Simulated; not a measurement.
# The substitutional impurity Mo_Ga in GaN (F-43m) at charge 0, part 2 of 2

How does the lattice of GaN (F-43m) respond to Mo_Ga at charge 0, and which states lie at the filling edge? The model is a cell of 54 host atoms with 1 Ga taken out and 1 Mo put in.

Plane-wave PAW DFT, r2SCAN; relaxation and single points of a defect supercell.

So far: The structure; Relaxation, r2SCAN.

## (3) Single point on the relaxed structure

Level of this step: plane-wave PAW DFT, r2SCAN; single point of a neutral defect supercell on the structure relaxed with r2SCAN; PAW set soft_1.

This run also reports how far each state near the gap is spread, and the spin density at the nuclei.

Contents of q0_M1.point/input.yaml:

```yaml
crystal:
  checkpoint: "../q0_M1.relax.run"
  host: checkpoint
basis:
  ecutwfc: 500
  xc_grid: 2
hamiltonian:
  xc: r2scan
  pseudopotentials: { kind: paw, paw: { folder: soft_1 } }
kpoints:
  mp_grid: { grid: [2, 2, 2], shift: [0.5, 0.5, 0.5] }
magnetization:
  spin_polarized: true
  initial_magnetization: 1
  spin_locking: { lock_magnetization: hard }
scf:
  occupations: { method: fermi_dirac, width: 0.01 }
  max_iter: 60
output:
  forces: true
  eigenvalues: true
  charged_corrections:
    epsilon: 6.0
    static_epsilon: 10.56
    defect_position: [0.333333, 0.666667, 0.666667]
  eigenstates: { localisation: true }
  populations: true
  efg: {}
  band_densities: [{ bands: [v1, v1] }, { bands: [c1, c1] }]
  write_density: true
  write_potential: true
  volumetric_format: npy
checkpoint:
  read: "../q0_M1.relax.run"
  write: "../q0_M1.point.run"
  compress: false
  write_wavefunctions: false
  write_every: 100000
```

Command:

```console
$ dft run input.yaml --threads 8 --pin off --max-ram 15073MiB --backend cpu --events-out ev --progress --plain --runs-dir out
```

Numbers of over 12 decimals in the logs are rounded to 6 here.

Output:

```text
[...]
crystal.checkpoint: the structure is that of <dir>, a `relax` run, at its step 10: its result, under r2scan at a charge of 0 e; 54 atoms read, 1 with a starting moment; crystal.structure_sha256 for this input is
Mo: output.efg is read without spin–orbit coupling, which moves field gradients at and beside such atoms by some per cent and up to a factor of two; PAW files take it under magnetization.noncollinear and magnetization.spin_orbit
[...]
Crystal: 54 atoms, lattice volume = 614.353 Å³
Basis set: ecut = 500 eV, 15593 PW (Γ), exchange–correlation on 144×144×144 points (8 copies of the dense FFT grid, shifted against one another)
Bands: 298, of which v1, the nominal top of the filled ones, is band 244 counted from 1 (243 counted from 0)
Symmetry: 1 space group operations
[...]
k-points: 4 of 8 (time reversal used)
[...]
Stability of the state it starts from, as read at its close in the collinear treatment: not read, because the mixer in use, unlike msr1, does not test its closes by its own steps (another_mixer); its run was given moments
Starting moments: Σ|m| = 1 μB on 1 of 54 sites; this step starts from the density that it was given
[...]
SCF iter   9: F=-113935.726973 eV  HF=-113935.726973 eV  |F-HF|=4.47e-9  |Δ(HF+E_count)|=   1.91e-7  Δρ=1.26e-6 (↑1.11e-6 ↓1.26e-6)  dr2=2.58e-8  dr2_τ=3.26e-10  dr2_m=8.64e-10  M=1.000 μB ∫|m|=1.855 μB  ethr=2.05e-11  ⟨swp⟩=10.4  Hψ=16223  notcnv=0
SCF 1 converged in 9 iterations: F = -113935.726973 eV  dr2 = 2.58e-8
[...]
this state was not tested for a lower state beside it, because the mixer in use, unlike msr1, does not test its closes by its own steps (another_mixer; see scf.mixing.algorithm and scf.lower_state_search)
SCF converged after 9 iterations
Magnetization: 1.0000 μB (244.0000 up, 243.0000 down)
Absolute magnetization: 1.8679 μB (∫|ρ↑−ρ↓|, with the PAW one-centre terms)
[...]
Per-site moments (μB) at R_I (Å): [(-0.000948045, 0.802184), (-0.00471054, 0.802323), (-0.000963378, 0.802323), [... 51 left out ...]
Free energy (F): -113935.726973 eV
[...]
Internal energy: -113935.724910 eV  (E = F + TS)
E sigma→0 (E₀):  -113935.725941 eV
Entropy (-TS):   -0.002063 eV (-0.038 meV/atom)
Fermi energy:    12.576908 (↑ 12.126499, ↓ 12.682556) eV
[...]
--- Forces (eV/Å), atoms counted from 1 ---
  atom   1  Ga     0.00268888     0.00368974    -0.00211736
  atom   2  N     -0.00107776    -0.00082086     0.00041446
  [... 15 atoms left out ...]
  atom  18  N     -0.00248200     0.00377917     0.00407474
  [... 4 atoms left out ...]
  atom  23  Ga     0.01438944     0.00587256     0.01611185
  [... 1 atom left out ...]
  atom  25  Ga     0.00212327    -0.00330766    -0.00362939
  [... 3 atoms left out ...]
  atom  29  Ga    -0.00836033     0.00347701    -0.00759741
  atom  30  N      0.00455907    -0.02033328     0.00635539
  atom  31  Ga     0.00664403     0.00468323    -0.00610783
  [... 2 atoms left out ...]
  atom  34  N      0.00247160     0.00264862    -0.00126756
  atom  35  Mo    -0.00994123     0.03331372    -0.01738368
  atom  36  N      0.00135799    -0.01695412     0.00074896
  [... 16 atoms left out ...]
  atom  53  Ga    -0.00727142     0.00418491     0.00762074
  [... 1 atom left out ...]
  max |Σ_I F_I| component: 6.36e-3 eV/Å
--- PAW observables at the nuclei: V_zz in 10²¹ V/m², potentials from the cell's mean, atoms counted from 1 ---
  [... 34 lines on atoms farther from the defect left out ...]
  atom  18  N  V_zz =    -2.192391   η = 0.1034   by run symmetry: allowed
            electrostatic potential = -518.018081 V   contact ρ = 1412.884104 e/Å³   contact ρ_s (e/Å³): all electrons -0.139851, valence -0.113807
  [... 8 lines on atoms farther from the defect left out ...]
  atom  23  Ga V_zz =    -1.051984   η = 0.2179   by run symmetry: allowed
[...]
atom  25  Ga V_zz =    -0.582966   η = 0.6286   by run symmetry: allowed
[...]
atom  29  Ga V_zz =    -0.796227   η = 0.4409   by run symmetry: allowed
[...]
atom  30  N  V_zz =    -0.993571   η = 0.5937   by run symmetry: allowed
[...]
atom  31  Ga V_zz =    -0.604800   η = 0.7730   by run symmetry: allowed
[...]
atom  34  N  V_zz =    -2.198936   η = 0.1026   by run symmetry: allowed
[...]
atom  35  Mo V_zz =    +5.922781   η = 0.7834   by run symmetry: allowed
[...]
atom  36  N  V_zz =    +0.853876   η = 0.8680   by run symmetry: allowed
[...]
atom  53  Ga V_zz =    -0.605990   η = 0.7674   by run symmetry: allowed
[...]
--- Band table (eV; the first three rows and the last of 8) ---
[...]
[... further k-points left out ...]
--- Löwdin populations: 54 sites ---
  site symbol       q [e]    m [muB]
     0     Ga     12.1667    -0.0045
     1      N      5.8065    -0.0055
  [... 15 atoms left out ...]
    17      N      5.7384     0.0094
  [... 4 atoms left out ...]
    22     Ga     12.1904    -0.0041
  [... 1 atom left out ...]
    24     Ga     12.1847     0.0003
  [... 3 atoms left out ...]
    28     Ga     12.1895     0.0038
    29      N      5.7625    -0.0204
    30     Ga     12.1844     0.0000
  [... 2 atoms left out ...]
    33      N      5.7383     0.0094
    34     Mo     13.0209     1.1813
    35      N      5.7504    -0.0192
  [... 16 atoms left out ...]
    52     Ga     12.1845     0.0000
  [... 1 atom left out ...]
  spilling = 0.001732 (of n_electrons = 487.000000)
--- Band densities, each state counted as filled ---
  window                                       electrons  max residual (eV)  cut levels
  bands: [v1, v1]                    1.000000 + 1.000000             1.6e-4           0
  bands: [c1, c1]                    1.000000 + 1.000000             4.9e-4           0
```

It took 97 s on 8 threads of Arm Neoverse V2, shared host; peak memory 8.2 GiB; 13 min of CPU time.

States next to the filling edge at the first k-point, on the run's own zero (eigenstates.tsv). The participation number counts the atoms that a state is spread over, of 54; bands count from 0.

| spin | band | energy (eV) | occupation | participation | largest share on | share |
| --- | --- | --- | --- | --- | --- | --- |
| down | 237 | 8.867 | 1.00 | 31.4 | N26 | 0.05 |
| down | 238 | 9.067 | 1.00 | 34.4 | N24 | 0.05 |
| down | 239 | 9.079 | 1.00 | 34.7 | N8 | 0.04 |
| down | 240 | 9.512 | 1.00 | 30.9 | N38 | 0.05 |
| down | 241 | 9.514 | 1.00 | 30.3 | N38 | 0.05 |
| down | 242 | 12.446 | 1.00 | 34.9 | Mo35 | 0.11 |
| down | 243 | 12.702 | 0.12 | 3.9 | Mo35 | 0.50 |
| down | 244 | 13.307 | 0.00 | 2.9 | Mo35 | 0.58 |
| down | 245 | 13.498 | 0.00 | 7.2 | Mo35 | 0.35 |
| down | 246 | 13.644 | 0.00 | 6.2 | Mo35 | 0.38 |
| down | 247 | 13.805 | 0.00 | 6.1 | Mo35 | 0.37 |
| up | 238 | 9.063 | 1.00 | 34.5 | N24 | 0.05 |
| up | 239 | 9.073 | 1.00 | 34.9 | N32 | 0.04 |
| up | 240 | 9.516 | 1.00 | 30.0 | N38 | 0.05 |
| up | 241 | 9.517 | 1.00 | 30.8 | N38 | 0.05 |
| up | 242 | 11.383 | 1.00 | 2.5 | Mo35 | 0.62 |
| up | 243 | 11.643 | 1.00 | 2.5 | Mo35 | 0.63 |
| up | 244 | 12.499 | 0.00 | 52.9 | Mo35 | 0.03 |
| up | 245 | 13.324 | 0.00 | 6.0 | Mo35 | 0.38 |
| up | 246 | 13.588 | 0.00 | 5.8 | Mo35 | 0.38 |
| up | 247 | 13.597 | 0.00 | 6.7 | Mo35 | 0.36 |
| up | 248 | 14.321 | 0.00 | 52.0 | Ga15 | 0.03 |

Valence electrons by atom (Löwdin), nearest atoms first, with the excess over far atoms of the same element, which can also hold differences between inequivalent host sites (the log counts sites from 0):

| atom | distance from the centre (Å) | electrons | excess |
| --- | --- | --- | --- |
| Mo35 | 0.17 | 13.021 | - |
| N30 | 1.98 | 5.763 | -0.044 |
| N36 | 1.98 | 5.750 | -0.056 |
| N18 | 2.06 | 5.738 | -0.068 |
| N34 | 2.07 | 5.738 | -0.068 |
| Ga23 | 3.16 | 12.190 | 0.025 |
| Ga29 | 3.17 | 12.190 | 0.024 |
| Ga31 | 3.19 | 12.184 | 0.019 |

The largest moments in the atoms' spheres: Mo35 0.66, N18 0.01, N34 0.01, N36 -0.01, N30 -0.01, N22 -0.01 μB.

Isotropic hyperfine couplings from the contact spin densities (Fermi contact term with core polarisation, no dipolar part), the largest:

| atom | isotope | distance from the centre (Å) | contact spin density (e/Å³) | A (MHz) |
| --- | --- | --- | --- | --- |
| Mo35 | 95Mo | 0.17 | -3.20 | 138.7 |
| Ga5 | 69Ga | 3.22 | 0.551 | 87.9 |
| Ga21 | 69Ga | 3.22 | 0.550 | 87.7 |
| Ga51 | 69Ga | 3.22 | 0.499 | 79.6 |
| Ga13 | 69Ga | 3.21 | 0.499 | 79.5 |
| Ga33 | 69Ga | 3.23 | 0.386 | 61.6 |
| Ga17 | 69Ga | 3.23 | 0.386 | 61.5 |
| Ga27 | 69Ga | 5.50 | -0.332 | -52.9 |
| Ga11 | 69Ga | 5.50 | -0.332 | -52.9 |
| Ga3 | 69Ga | 4.49 | -0.288 | -45.8 |

Spin density in the ac plane at fractional y = 0.667, through the centre, with atoms of Ga and Mo within 0.45 Å of it.

Values in e/Å³, 13 rows by 16 columns, each cell a mean:
```
 0.00  0.00  0.00  0.00  0.00  0.00  0.00  0.00  0.00  0.00  0.00  0.00  0.00  0.00  0.00  0.00
 0.01  0.01  0.00  0.00  0.00  0.00  0.00  0.00 -0.01  0.00  0.00  0.00  0.00  0.00  0.00  0.00
 0.01  0.00  0.00  0.01  0.01  0.01  0.00  0.00  0.00  0.00  0.00  0.00  0.00  0.00  0.00  0.01
 0.01  0.00  0.00  0.11  0.19  0.17  0.05  0.00  0.00  0.00  0.00  0.00  0.00  0.00  0.00  0.00
 0.00  0.00  0.00  0.04  0.17  0.30  0.12  0.02  0.00  0.00  0.00  0.00  0.00  0.00  0.00  0.00
 0.00  0.00  0.00  0.00  0.01  0.17  0.15  0.02  0.00  0.00  0.00  0.00  0.00  0.00  0.00  0.00
 0.00  0.00  0.00  0.00  0.00  0.00  0.01  0.00  0.00  0.00  0.00  0.00  0.00  0.00  0.00  0.00
 0.00  0.00  0.00  0.00  0.00  0.00  0.00  0.00  0.01  0.00  0.00  0.00  0.00  0.00  0.00  0.00
 0.00  0.00  0.00  0.00  0.00  0.00  0.01  0.01  0.01  0.01  0.00  0.00  0.00  0.00  0.00  0.00
 0.00  0.00  0.00  0.00  0.00  0.00  0.00  0.00  0.00  0.00  0.00  0.00  0.00  0.00  0.00  0.00
 0.00  0.00  0.00  0.00  0.00  0.00  0.00  0.00  0.00  0.00  0.00  0.00  0.00  0.00  0.00  0.00
 0.00  0.00  0.00  0.00  0.00  0.00  0.00  0.00  0.00  0.00  0.00  0.00  0.00  0.00  0.00  0.00
 0.00  0.00  0.00  0.00  0.00  0.00  0.00  0.00  0.00  0.00  0.00  0.00  0.00  0.00  0.00  0.00
```
Columns run along a (9.5 Å), rows up along c (9.5 Å). Atoms in or near the plane, at fractional coordinates: Ga at (0.00, 0.00), Ga at (0.00, 0.33), Ga at (0.00, 0.67), Ga at (0.34, 0.00), Ga at (0.33, 0.33), Mo at (0.32, 0.65), Ga at (0.67, 0.00), Ga at (0.67, 0.33), Ga at (0.67, 0.67).

Electrostatic potential energy in the ac plane at fractional y = 0.667, through the centre, with atoms of Ga and Mo within 0.45 Å of it. With pseudopotentials it is smooth inside the atoms' cores, unlike the true potential.

Values in eV, 13 rows by 16 columns, each cell a mean:
```
 31   7   9  11   6  29  20   5  12   6  21  30   3  11   9  12
  6   5  10  12  11   8   5   8  12  12   9   5   6  11  12  11
  9   3   8   6   2   8   6   0  10   6   7   9   0   9   7   6
 16   6   9  -3 -13 -12   1   6   7   8  31  11   6   8   4  28
 43   7   9   4 -12 -13 -13   5  11   6  35  37   4  11   6  27
  8   3   9  11   3  -8 -10   2  11  11   7   7   4  11  12   7
 11   4   9  11   9  10   7   8  11  10  11   9   4  11  10  10
  8   4   4   5   8  10   6   3   8   4  13   6   2   7   3  14
 44   7  10   7  21  47  16   8  10   6  44  34   5  11   5  34
 18   5   8  12   6  17  13   5  12   9  10  19   3  10  11   6
  9   6  11  12  11  10   6   9  12  11  11   8   7  11  11  11
  7   2   3   7   4   6   5   0   8   4   6   7   0   7   4   6
 33   5  10   6  22  41  11   8   9   9  43  21   6  10   4  38
```
Columns run along a (9.5 Å; values clipped at the 3rd and 97th percentile), rows up along c (9.5 Å). Atoms in or near the plane, at fractional coordinates: Ga at (0.00, 0.00), Ga at (0.00, 0.33), Ga at (0.00, 0.67), Ga at (0.34, 0.00), Ga at (0.33, 0.33), Mo at (0.32, 0.65), Ga at (0.67, 0.00), Ga at (0.67, 0.33), Ga at (0.67, 0.67).

Valence density in the ac plane at fractional y = 0.667, through the centre, with atoms of Ga and Mo within 0.45 Å of it. It is the smooth field of the valence electrons, not physical close to the nuclei.

Ten steps, logarithmic in the rise over the least value, from '0' (0 e/Å³) to '9' (35 e/Å³), each cell a mean:
```
873100026973100026973100026
332100001342100001342100001
111100000111100000111100000
122100000122210000122110000
122211000122321000122221000
122221232112322122122321122
521222355422222246522222246
952111356652111149962111259
973100146654100026973100026
442100014553100001342100002
111100001232100000111100000
122110000112100000122110000
122221000112211000122221000
122321111112221112122321122
522222246422221246522222246
962111159962111148962111159
973100026973100026984100026
342100002442100001443100001
111100000121100000111100000
122110000122110000122110000
122221000122221000122221000
122321122122321122112321122
522222246522222246522222257
962111149962111159962111159
```
Columns run along a (9.5 Å), rows up along c (9.5 Å). Atoms in or near the plane, at fractional coordinates: Ga at (0.00, 0.00), Ga at (0.00, 0.33), Ga at (0.00, 0.67), Ga at (0.34, 0.00), Ga at (0.33, 0.33), Mo at (0.32, 0.65), Ga at (0.67, 0.00), Ga at (0.67, 0.33), Ga at (0.67, 0.67).

From the caveats of place-levels on the r2SCAN run of this state at a 2×2×2 shifted mesh, each cut to its opening words:

- charge 0 (1 μB): its moments are held at its close (magnetization.spin_locking), by a field of 0.092 eV a Bohr magneton, and its energy and levels are of the state that this [...]
- charge 0 (1 μB): flagged: stability check not made

## (4) Results

```json
{
  "charge": "0",
  "total moment": "1.00 μB, locked in the input",
  "energy over the lowest state of this charge, uncorrected": "0.17 eV",
  "energy gained in the first finished relaxation of this state as set up": "1.58 eV, from the randomly displaced start",
  "largest displacement from the ideal sites": "0.17 Å",
  "neighbours of Mo35": "N 1.97, N 1.97, N 2.07, N 2.09, Ga 3.10, Ga 3.10, Ga 3.12, Ga 3.12, Ga 3.16 Å",
  "move of Mo35 off its site": "0.17 Å",
  "states at the filling edge": "filled in part"
}
```

In words: At charge 0 the cell relaxes by 1.58 eV from its start (a figure that depends in part on that start) in its first finished relaxation; after the last one (r2SCAN) atoms stand up to 0.17 Å from the ideal sites. place-levels (r2SCAN) holds charge 0 at 3 μB (lowest) and 1 μB (0.17 eV over the lowest), and puts (+1/0) at 2.24 eV (with band filling) and (0/−1) at 2.61 eV (with band filling) above the valence top, with a gap of 2.17 eV. Another run of this charge, with another spin or start, lies 0.17 eV lower under r2SCAN at a 2×2×2 shifted mesh, a margin that sampling or further relaxation can turn. The energy fell by 1.580 eV from the randomly displaced start; against the sites as typed, Mo35 ends farthest off, by 0.17 Å, once the mean shift is taken out. Under r2SCAN at a 2×2×2 shifted mesh, some levels at the filling edge are filled in part, under a smearing of 0.01 eV. Keep in mind: r2SCAN makes the gap too small and tends to spread out bound carriers.

[Logs are printed without paths, hosts, clocks, repeated set-up lines and the standing remarks that a program may print on its own settings, such as how far it seeks lower states.]

[Hosts, paths, dates, database ids (printed as entryN), source tags and the programs' standing remarks are cut or masked in the printed files.]

[A defect's name tells the site on which it was built; relaxed atoms can leave that site.]

[For some hosts the program warned that the k-mesh of the response run may be too coarse for force constants and the static dielectric constant; such warnings are not shown here.]
